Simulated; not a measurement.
# YbSe (Fm-3m): phonon inputs changed

Which inputs matter for the phonons of YbSe (Fm-3m), and which break the run?

Method: DFT PBEsol+U, scalar-relativistic, plane waves, PAW.

The database entry behind the starting cell is an old determination (1939), so it need not match the best structure at ambient conditions.

## 1. The starting structure

The structure is cubic, space group Fm-3m (No. 225). Conventional cell: a = 5.846 Å, b = 5.846 Å, c = 5.846 Å, α = 90.00°, β = 90.00°, γ = 90.00°. Yb has 6 Se at 2.92 Å nearest. Se has 6 Yb at 2.92 Å nearest. Farther neighbours and most contacts between anions are not listed.

## 2. Modes at Γ

The cell comes from relaxations at this level that are not shown. The zone centre comes first: it holds the modes that light can see, as far as symmetry allows. The response to a homogeneous field gives the Born charges and the dielectric tensor.

input.yaml

```yaml
crystal:
  lattice:
    - [0.0, 2.9230437209, 2.9230437209]
    - [2.9230437209, 0.0, 2.9230437209]
    - [2.9230437209, 2.9230437209, 0.0]
  atoms:
    - { symbol: Yb, position: [0.0, 0.0, 0.0] }
    - { symbol: Se, position: [0.5, 0.5, 0.5] }
kpoints:
  mp_grid: { grid: [8, 8, 8] }
hamiltonian:
  xc: pbesol
  hubbard: { sites: [{ species: Yb, l: f, u_eff: 6.0 }] }
scf:
  occupations: { method: fixed }
  convergence: { dr2_threshold: 1.0e-10 }
output:
  eigenvalues: true
phonons:
  method: dfpt
  dielectric: true
  rigid_motions: translations
```

On the command line:

```console
$ dft run input.yaml --threads 8 --pin off --max-ram 14336MiB --backend cpu --events-out ev --progress --plain --runs-dir out
```

Numbers of over 12 decimals in the logs are rounded to 6 here.

The log of the run:

```text
Yb: projections on atomic orbitals take those of the free atom [Kr 4d10] 4f14 5s2 5p6 5d0 6s2, of charge +0.00 (hamiltonian.pseudopotentials.projection_atoms); the dataset's partial waves leave at most 1.5e-4 of an orbital's norm unspanned inside its sphere
Se: projections on atomic orbitals take those of the free atom [Ar] 3d10 4s2 4p4, of charge +0.00 (hamiltonian.pseudopotentials.projection_atoms); the dataset's partial waves leave at most 2.3e-6 of an orbital's norm unspanned inside its sphere
Engine: dft, x86_64-unknown-linux-gnu
Pseudopotentials: kind: paw
Pseudopotential: Yb, paw, valence charge 24, recommended cutoff 420 eV (normal), Yb.paw
Pseudopotential: Se, paw, valence charge 16, recommended cutoff 420 eV (normal), Se.paw
Functional definition: PBEsol
  exchange = pbesol_x
  correlation = pbesol_c
Crystal: 2 atoms, lattice volume = 49.950 Å³
Basis set: ecut = 420 eV, 941 PW (Γ), exchange–correlation on 60×60×60 points (8 copies of the dense FFT grid, shifted against one another)
Bands: 24, of which v1, the nominal top of the filled ones, is band 20 counted from 1 (19 counted from 0)
Symmetry: 48 space group operations
k-points: 59 of 512 (irreducible under 8 space group operations, time reversal used)
Non-local potential: Yb, projectors of the file, l = 0: 3, l = 1: 2, l = 2: 2, l = 3: 3
Non-local potential: Se, projectors of the file, l = 0: 2, l = 1: 2, l = 2: 3, l = 3: 1
PAW form: soft (Blöchl's): semilocal exchange-correlation on the pseudo side does not see the compensation charge
PAW frozen core: Yb, regenerated for the run's functional, and the local potential with it (the file was generated under x = pbe(κ = 0.804, μ = 0.219515), c = pbe(β = 0.066725))
PAW frozen core: Se, regenerated for the run's functional, and the local potential with it (the file was generated under x = pbe(κ = 0.804, μ = 0.219515), c = pbe(β = 0.066725))
PAW one-centre angular grid: Yb, 590 points (default); XC on 64 Gauss nodes
PAW one-centre angular grid: Se, 590 points (default); XC on 64 Gauss nodes
Initial density: superposition of atomic densities (chi_scale 0.1, normalization cell)
Initial wavefunctions: pseudopotential atomic-orbital guess
Functional: x = pbesol(κ = 0.804, μ = 0.123457), c = pbesol(β = 0.046)
iter 1 solved again at ethr=2.50e-3 eV; its pass at ethr=3.10e-3 eV (dr2=9.99e-1 eV) is discarded
SCF iter   1: F=—  HF=-19104.614294 eV  |F-HF|=—  |Δ(HF+E_count)|=         —  Δρ=4.56e-2  dr2=9.94e-1  ethr=2.50e-3  ⟨swp⟩=1.0  Hψ=7063  notcnv=0  defer=37
preconditioner: auto → none  [insulator: Δε(μ)=1.525 eV  Ē_g=11.915 eV  n_scr=14 (ndim 8)  ℏωp=27.8 eV  f_vac=0.000  ε∞_Penn≈6.4]
SCF iter   2: F=—  HF=-19104.658795 eV  |F-HF|=—  |Δ(HF+E_count)|=   4.45e-2  Δρ=4.22e-2  dr2=6.83e-1  ethr=2.49e-3  ⟨swp⟩=3.2  Hψ=3319  notcnv=0  defer=94
SCF iter   3: F=—  HF=-19104.404300 eV  |F-HF|=—  |Δ(HF+E_count)|=   2.54e-1  Δρ=1.97e-2  dr2=1.72e-1  ethr=1.71e-3  ⟨swp⟩=2.9  Hψ=3436  notcnv=0  defer=103
SCF iter   4: F=—  HF=-19104.377607 eV  |F-HF|=—  |Δ(HF+E_count)|=   2.67e-2  Δρ=6.25e-3  dr2=1.82e-2  ethr=4.29e-4  ⟨swp⟩=2.8  Hψ=2839  notcnv=0  defer=114
SCF iter   5: F=—  HF=-19104.379090 eV  |F-HF|=—  |Δ(HF+E_count)|=   1.48e-3  Δρ=9.22e-4  dr2=3.21e-4  ethr=4.56e-5  ⟨swp⟩=2.9  Hψ=2665  notcnv=0  defer=113
SCF iter   6: F=—  HF=-19104.379029 eV  |F-HF|=—  |Δ(HF+E_count)|=   6.10e-5  Δρ=2.26e-4  dr2=1.41e-5  ethr=8.02e-7  ⟨swp⟩=2.4  Hψ=2644  notcnv=0  defer=113
SCF iter   7: F=—  HF=-19104.379041 eV  |F-HF|=—  |Δ(HF+E_count)|=   1.18e-5  Δρ=5.33e-5  dr2=8.73e-7  ethr=3.51e-8  ⟨swp⟩=2.0  Hψ=2536  notcnv=0  defer=24
SCF iter   8: F=—  HF=-19104.379042 eV  |F-HF|=—  |Δ(HF+E_count)|=   9.20e-7  Δρ=5.95e-6  dr2=1.43e-8  ethr=2.18e-9  ⟨swp⟩=2.0  Hψ=2591  notcnv=0  defer=5
SCF iter   9: F=—  HF=-19104.379042 eV  |F-HF|=—  |Δ(HF+E_count)|=   1.51e-9  Δρ=2.59e-6  dr2=2.85e-9  ethr=3.58e-11  ⟨swp⟩=2.4  Hψ=2486  notcnv=0  defer=5
SCF iter  10: F=-19104.379042 eV  HF=-19104.379042 eV  |F-HF|=3.27e-11  |Δ(HF+E_count)|=  6.33e-10  Δρ=3.08e-7  dr2=3.92e-11  ethr=1.00e-12  ⟨swp⟩=8.7  Hψ=11283  notcnv=0
SCF 1 converged in 10 iterations: F = -19104.379042 eV  dr2 = 3.92e-11
  greatest PAW one-centre occupation: 1.000 electrons in one spin orbital (limit 2), on the Se atom at site 1 (counted from 0), in its partial waves of l = 2
DFPT response loops at Γ: preconditioner auto → none (the input reference at scf.mixing.eps_inf says where Resta's filter doesn't serve); β = 0.50; Broyden in place of MSR1
── the response to a field inside a basis, on 8×8×8 k-points: an SCF that follows is theirs, and a resumed run solves both again ──
Bands: 21, of which v1, the nominal top of the filled ones, is band 20 counted from 1 (19 counted from 0)
k-points: 60 of 512 (irreducible under 12 space group operations)
Initial density: handed on by an earlier stage of this run
Initial wavefunctions: pseudopotential atomic-orbital guess (no wavefunctions were taken with the density)
Eigensolver: Dense (60 Hₖ)
SCF iter   1: F=—  HF=-19104.377039 eV  |F-HF|=—  |Δ(HF+E_count)|=         —  Δρ=1.33e-4  dr2=1.91e-6  ethr=1.00e-1
preconditioner: auto → none  [insulator: Δε(μ)=1.049 eV  Ē_g=9.547 eV  n_scr=14 (ndim 8)  ℏωp=27.8 eV  f_vac=0.026  ε∞_Penn≈9.5]
SCF iter   2: F=—  HF=-19104.377040 eV  |F-HF|=—  |Δ(HF+E_count)|=   5.55e-7  Δρ=1.05e-4  dr2=3.36e-6  ethr=4.78e-9
SCF iter   3: F=—  HF=-19104.377039 eV  |F-HF|=—  |Δ(HF+E_count)|=   5.77e-7  Δρ=5.66e-5  dr2=6.84e-7  ethr=4.78e-9
SCF iter   4: F=—  HF=-19104.377039 eV  |F-HF|=—  |Δ(HF+E_count)|=   2.15e-7  Δρ=2.52e-5  dr2=8.83e-8  ethr=1.71e-9
SCF iter   5: F=—  HF=-19104.377039 eV  |F-HF|=—  |Δ(HF+E_count)|=   5.84e-9  Δρ=5.61e-6  dr2=4.72e-9  ethr=2.21e-10
SCF iter   6: F=—  HF=-19104.377039 eV  |F-HF|=—  |Δ(HF+E_count)|=   1.14e-9  Δρ=5.01e-7  dr2=5.54e-11  ethr=1.18e-11
SCF iter   7: F=-19104.377039 eV  HF=-19104.377039 eV  |F-HF|=3.64e-12  |Δ(HF+E_count)|=  4.00e-11  Δρ=2.82e-8  dr2=1.43e-13  ethr=1.00e-12
SCF 1 converged in 7 iterations: F = -19104.377039 eV  dr2 = 1.43e-13
DFPT response loops at Γ: mixed as the last ones told, above
WARN: field response: ε∞ stands inside a basis, on 8×8×8 points; the force constants stand on the 8×8×8 k-mesh, whose period is 12.29 times the interband length at k = (0.0000, -0.5000, -0.5000), direct gap 1.299 eV, under 14: take them and everything formed from them as unconverged, and compare with a denser kpoints.mp_grid
SCF converged after 10 iterations
Free energy (F): -19104.379042 eV
Harris-Foulkes:  -19104.379042 eV  (|F-HF|=3.27e-11)
Internal energy: -19104.379042 eV  (E = F + TS)
E sigma→0 (E₀):  -19104.379042 eV
Fermi energy:    11.353711 eV
--- Per-component energies (eV) ---
  E_band       = -300.520442
  E_kinetic    = 474.454239
  E_local      = -8170.910825  (includes V_loc(G=0)·N_el)
  E_nonlocal   = -25.807027
  E_hartree    = 3722.208405
  E_xc         = -265.980026
  E_vxc        = -301.707859  (∫ρ·V_xc dr)
  E_hubbard    = 0.136944  (on-site DFT+U / exact-exchange correction)
  E_vhub       = -41.588667  (the Hubbard potential's part of the band-sum identity)
  E_paw        = -9111.979534  (= ΣΔE_a)
  E_vpaw       = 320.624119  (= ΣTr[D̂ρ^β])
  E_aug_tail   = -0.000602  (compensation charges beyond the density's cutoff)
  E_ewald      = -5728.638261
  E_core_change = 2.137644  (= ΣΔE_core)
  E_smearing   = -0.000000  (= −TS)
  E_closure    = -0.000000  (closes the sum)
  Σ components = -19104.379042   (vs F -19104.379042, Δ=0.00e0)
--- Band table (eV; the first three rows and the last of 59) ---
  k-point 0: bands = [... 16 lower, 10.4663, 11.3537, 11.3537, 11.3537, 13.3621, 14.3123, 14.3123, 14.3123]
  k-point 1: bands = [... 16 lower, 10.4668, 10.8712, 11.0858, 11.0858, 13.9621, 14.6183, 14.6183, 14.8223]
  k-point 2: bands = [... 16 lower, 10.4681, 10.5714, 10.6948, 10.6948, 14.2486, 15.3865, 15.3865, 16.4923]
  k-point 58: bands = [... 16 lower, 10.4222, 10.4482, 10.4540, 10.5459, 15.2218, 15.2218, 15.8536, 17.7958]
Occupation matrices written to <dir>
--- Phonons (Γ-DFPT): 2 representative perturbations + reference, on 59 of 512 k-points (Σ response iterations 17) ---
  k mesh reduced under 8 symmetry operations, with k and −k counted as one. Each operation leaves every solved perturbation unchanged. A smaller set is not considered because the run has a Hubbard term
  ASR residual: 2.900e-4 → 0.000e0 eV/Å²; symmetrization residual: 2.904e-7 eV/Å²
  ASR residual per site (eV/Å²): 2.90e-4 1.56e-5
  Γ frequencies (cm⁻¹): 0.00 0.00 0.00 133.03 133.03 133.03
  ε∞ (high-frequency dielectric tensor):
        7.764258     0.000000     0.000000
        0.000000     7.764258    -0.000000
        0.000000    -0.000000     7.764258
  ε⁰ (static dielectric tensor: ions relaxed, cell fixed):
       14.142074     0.000000     0.000000
        0.000000    14.142074     0.000000
        0.000000     0.000000    14.142074
  ε⁰ − ε∞ (ionic part):
        6.377815     0.000000     0.000000
        0.000000     6.377815     0.000000
        0.000000     0.000000     6.377815
  softest optical mode at Γ: 133.03 cm⁻¹; the repairs (sum rule, projections) moved no ω² at Γ by more than (0.68 cm⁻¹)²
  Born effective charges Z* (e; rows j = field, columns β = displacement):
    site 0:
         2.49261   -0.00000    0.00000
         0.00000    2.49261    0.00000
        -0.00000    0.00000    2.49261
    site 1:
        -2.49261    0.00000   -0.00000
        -0.00000   -2.49261   -0.00000
         0.00000   -0.00000   -2.49261
  Z* charge neutrality: 6.799e-4 e pre-enforcement
  solved inside a basis spanned on kpoints, on 8×8×8 k-points, its susceptibility summed on 12×12×12: ε∞ is read to err by 2.3e-2, Z* by 2.5e-2 e (field_mesh: kpoints solves on kpoints); Z* is corrected for what the basis lacks
  optical modes at Γ without the LO–TO term, one row a degenerate level:
      ω (cm⁻¹)  modes    IR ((D/Å)²/amu)
        133.03      3             7.9304
  optical modes at Γ + LO–TO along q̂ = [1.0000, 0.0000, 0.0000]:
      ω (cm⁻¹)  modes    IR ((D/Å)²/amu)
        133.03      2             5.2869
        179.54      1             2.6435
  optical modes at Γ + LO–TO along q̂ = [0.0000, 1.0000, 0.0000]:
      ω (cm⁻¹)  modes    IR ((D/Å)²/amu)
        133.03      2             5.2869
        179.54      1             2.6435
  optical modes at Γ + LO–TO along q̂ = [0.0000, 0.0000, 1.0000]:
      ω (cm⁻¹)  modes    IR ((D/Å)²/amu)
        133.03      2             5.2869
        179.54      1             2.6435
```

Wall time 12 s (8 threads of Intel Xeon 6975P-C (Granite Rapids), shared host); peak memory 0.8 GiB.

Numbers from this step:

- gap on the k-mesh: 0.7901 eV
- volume per atom: 24.98 Å³
- sum-rule residual before enforcement: 2.90e-4 eV/Å²
- miss of the charge sum rule: 6.80e-4 e
- estimated error of the dielectric tensor: 0.02250
- estimated error of the Born charges: 0.02503 e
- point group: m-3m
- highest optical mode at the zone centre (no LO-TO term): 133.0 cm⁻¹
- lowest optical zone-centre mode: 133.0 cm⁻¹
- mean high-frequency dielectric constant: 7.764
- largest Born charge (third of the trace): 2.493 e
- mean static dielectric constant: 14.14
- top of the zone-centre spectrum with the field: 179.5 cm⁻¹

Without the LO-TO term. Patterns of degenerate modes are one choice out of their space. The modes at Γ (shares of kinetic energy by element, %):

```tsv
mode	frequency (cm⁻¹)	symmetry	Yb %	Se %
1	0.0	acoustic	69	31
2	0.0	acoustic	69	31
3	0.0	acoustic	69	31
4	133.0	T1u	31	69
5	133.0	T1u	31	69
6	133.0	T1u	31	69
```

Displacements in mode 5 (133.0 cm⁻¹), the largest set to 1:
```
Yb1  0.00  0.00 -0.46
Se2  0.00  0.00  1.00
```

Before it was imposed, the acoustic sum rule was missed by 2.9e-4 eV/Å² and the charge sum rule by 6.8e-4 e. Small misses are needed for a sound result but don't prove that mesh and cutoff are converged. The lowest optical mode is real, 133 cm⁻¹.

The log warns of the k mesh: “the force constants stand on the 8×8×8 k-mesh, whose period is 12.29 times the interband length at k = (0.0000, -0.5000, -0.5000), direct gap 1.299 eV, under 14: take them and everything formed from them as unconverged”.

## 3. Response at finite wavevector

Stability and thermal properties need the whole zone. Linear response on a 4×4×4 q mesh gives force constants as far as a supercell of that size would, and the tensors from the zone-centre run are typed in so that the long-range dipole term is interpolated apart.

input.yaml, the sections that differ from step 2:

```yaml
phonons:
  method: dfpt
  qmesh: [4, 4, 4]
  temperatures: { t_max: 1000, t_step: 50 }
  qpath:
    path:
      - [[0.0, 0.0, 0.0], [0.5, 0.0, 0.5], [0.625, 0.25, 0.625]]
      - [[0.375, 0.375, 0.75], [0.0, 0.0, 0.0], [0.5, 0.5, 0.5], [0.5, 0.25, 0.75], [0.5, 0.0, 0.5]]
    npoints: 10
  non_analytic_term:
    high_frequency_dielectric_tensor: [[7.7643, 0.0, 0.0], [0.0, 7.7643, 0.0], [0.0, 0.0, 7.7643]]
    born_effective_charges:
      - { species: Yb, tensor: [[2.4926, 0.0, 0.0], [0.0, 2.4926, 0.0], [0.0, 0.0, 2.4926]] }
      - { species: Se, tensor: [[-2.4926, 0.0, 0.0], [0.0, -2.4926, 0.0], [0.0, 0.0, -2.4926]] }
    source: "zone-centre run at this cell"
# crystal, kpoints, hamiltonian, scf, output: as in step 2
```

The log of the run:

```text
[...]
Crystal: 2 atoms, lattice volume = 49.950 Å³
Basis set: ecut = 420 eV, 941 PW (Γ), exchange–correlation on 60×60×60 points (8 copies of the dense FFT grid, shifted against one another)
Bands: 24, of which v1, the nominal top of the filled ones, is band 20 counted from 1 (19 counted from 0)
Symmetry: 48 space group operations
k-points: 29 of 512
[...]
SCF iter  10: F=-19104.379042 eV  HF=-19104.379042 eV  |F-HF|=3.27e-11  |Δ(HF+E_count)|=  5.89e-10  Δρ=2.94e-7  dr2=3.64e-11  ethr=1.00e-12  ⟨swp⟩=8.6  Hψ=5527  notcnv=0
SCF 1 converged in 10 iterations: F = -19104.379042 eV  dr2 = 3.64e-11
[...]
NSCF: frozen V_eff on 29 k-points
[...]
DFPT response loops at q = (0, 0, 0) (fractional): preconditioner auto → none (the input reference at scf.mixing.eps_inf says where Resta's filter doesn't serve); β = 0.50; Anderson in place of MSR1; while a model of the screening serves, it and β = 1 on shorter waves in the place of filter and β
[...]
SCF converged after 10 iterations
Free energy (F): -19104.379042 eV
[...]
Internal energy: -19104.379042 eV  (E = F + TS)
E sigma→0 (E₀):  -19104.379042 eV
Fermi energy:    11.353711 eV
[...]
--- Band table (eV; the first three rows and the last of 29) ---
  k-point 0: bands = [... 16 lower, 10.4663, 11.3537, 11.3537, 11.3537, 13.3621, 14.3123, 14.3123, 14.3123]
  k-point 1: bands = [... 16 lower, 10.4668, 10.8712, 11.0858, 11.0858, 13.9621, 14.6183, 14.6183, 14.8223]
  k-point 2: bands = [... 16 lower, 10.4681, 10.5714, 10.6948, 10.6948, 14.2486, 15.3865, 15.3865, 16.4923]
  k-point 28: bands = [... 16 lower, 10.4222, 10.4482, 10.4540, 10.5459, 15.2218, 15.2218, 15.8536, 17.7958]
Occupation matrices written to <dir>
--- Phonons (Γ-DFPT): 2 representative perturbations + reference (Σ response iterations 15) ---
  ASR residual: 2.744e-4 → 0.000e0 eV/Å²; symmetrization residual: 4.997e-11 eV/Å²
  ASR residual per site (eV/Å²): 2.74e-4 1.16e-5
  Γ frequencies (cm⁻¹): 0.00 0.00 0.00 133.03 133.03 133.03
--- Phonons (arbitrary-q DFPT): 8 irreducible q on the 4×4×4 mesh ---
  q = [0.0000, 0.0000, 0.0000] (star 1, of the zone-centre solve; hermiticity 6.79e-13, symmetrization 1.42e-11): -0.00 -0.00 0.00 133.03 133.03 133.03
  q = [0.0000, 0.0000, 0.2500] (star 8, 2 solved perturbations in 288 linear systems a pass and spin channel, the states on 120 of 512 k-point pairs; hermiticity 4.36e-10, symmetrization 4.26e-12): 54.14 54.14 77.43 134.38 134.38 174.66
[...]
sum rule: each row above includes the acoustic sum rule's correction from the zone centre's row sums; it moved no ω² by more than (0.66 cm⁻¹)²
  mesh force constants: q→R imaginary residual 4.13e-18; ASR residual 2.744e-4 → 0.000e0 eV/Å²; symmetrization residual 6.217e-15 eV/Å²
  interpolated dispersion: 63 rows × 6 modes
  density of states and harmonic sums: on the 20×20×20 q-mesh, interpolated from the force constants of a 4×4×4 supercell (with the dipole–dipole term of supplied tensors)
  largest difference from the sums on the solved wave vectors: F 1.37e-2 eV, S 1.77e-5 and C_V 4.00e-6 eV/K
  zero-point energy: 0.041135 eV/cell   skipped modes (ω ≤ 0): 3   left out of the sums: 6.25e-5 of the cell's modes: C_V's classical limit lies that fraction below 3 k_B per atom; for a crystal, a wire or a layer, F and S can be off by more, and a phonons.interpolated_qmesh denser along its periods is the remedy for the sampling
```

Run time: 62 s. Hardware: 8 threads; peak memory 3.4 GiB; 6 min of CPU time.

Numbers from this step:

```yaml
sum_rule_residual_before_enforcement: 2.74e-4 eV/Å²
lowest_frequency_on_the_path: 0 cm⁻¹
highest_frequency_on_the_path_or_at_a_solved_wavevector: 179.5 cm⁻¹
mean_frequency: 110.6 cm⁻¹
debye_temperature_second_moment: 218 K
logarithmic_mean_frequency: 102.6 cm⁻¹
lowest_mode_on_the_q_mesh_acoustic_modes_at_gamma_apart: 42.56 cm⁻¹
zero_point_energy_per_atom: 20.57 meV
heat_capacity_at_300_k: 24.30 J/(mol atoms K)
vibrational_entropy_at_300_k: 42.95 J/(mol atoms K)
edges_of_the_widest_gap_between_branches_on_path_and_mesh: 121.6, 131.5 cm⁻¹
```

Frequencies (cm⁻¹) solved at each irreducible wavevector; negative means imaginary. Frequencies by wavevector, by row:

```tsv
q in reciprocal lattice units	star	mode 1	mode 2	mode 3	mode 4	mode 5	mode 6
0 0 0	1	0	0	0	133	133	133
0 0 0.25	8	54.1	54.1	77.4	134.4	134.4	174.7
0 0 -0.5	4	78.6	78.6	121.6	131.5	131.5	160
0 0.25 0.25	6	42.6	42.6	92.1	139.3	139.3	157.4
0 0.25 -0.5	24	68	75.7	94.7	137.6	145.2	157.5
0 0.25 -0.25	12	60.2	77.9	106.2	132.2	147.9	156.7
0 -0.5 -0.5	3	56.9	56.9	78.9	141.6	141.6	158.2
0.25 -0.5 -0.25	6	70.6	70.6	92.9	141.5	152.6	152.6
```

Symmetry leaves 8 wavevectors to solve. The lowest mode among them, the acoustic zeros apart, lies at q = (0, 0.25, 0.25) and is real, 42.6 cm⁻¹.

## 4. Test: a path without a q mesh

The change under test: a path without a q mesh. Against the base run the input also has no typed dielectric and Born tensors and a cap on SCF iterations.

input.yaml, the sections that differ from step 3:

```yaml
scf:
  occupations: { method: fixed }
  convergence: { dr2_threshold: 1.0e-10 }
  max_iter: 70
phonons:
  method: dfpt
  qpath: { path: [[0, 0, 0], [0.5, 0, 0]], npoints: 10 }
# crystal, kpoints, hamiltonian, output: as in step 3
```

The log of the run:

```text
Error: invalid value for `phonons.qpath`: set with method: dfpt but no qmesh — the dispersion is interpolated from the force constants that qmesh's solves give; without qmesh the run has at most the zone centre's force constants, and it interpolates nothing from them; set qmesh ([4, 4, 4], say), the mesh of wave vectors that is solved, alongside qpath
```

Run time: 0.02 s. Hardware: 8 threads; peak memory 0.042 GiB.

The program refused the input before any cycle.

The program's message: “Error: invalid value for `phonons.qpath`: set with method: dfpt but no qmesh — the dispersion is interpolated from the force constants that qmesh's solves give; without qmesh the run has at most the z …”

The fault put into the input: a path without a q mesh.

[end of part 1 of 2]

[Logs are printed without paths, hosts, clocks, repeated set-up lines and the standing remarks that a program may print on its own settings, such as how far it seeks lower states.]

[Hosts, paths, dates, database ids (printed as entryN), source tags and the programs' standing remarks are cut or masked in the printed files.]
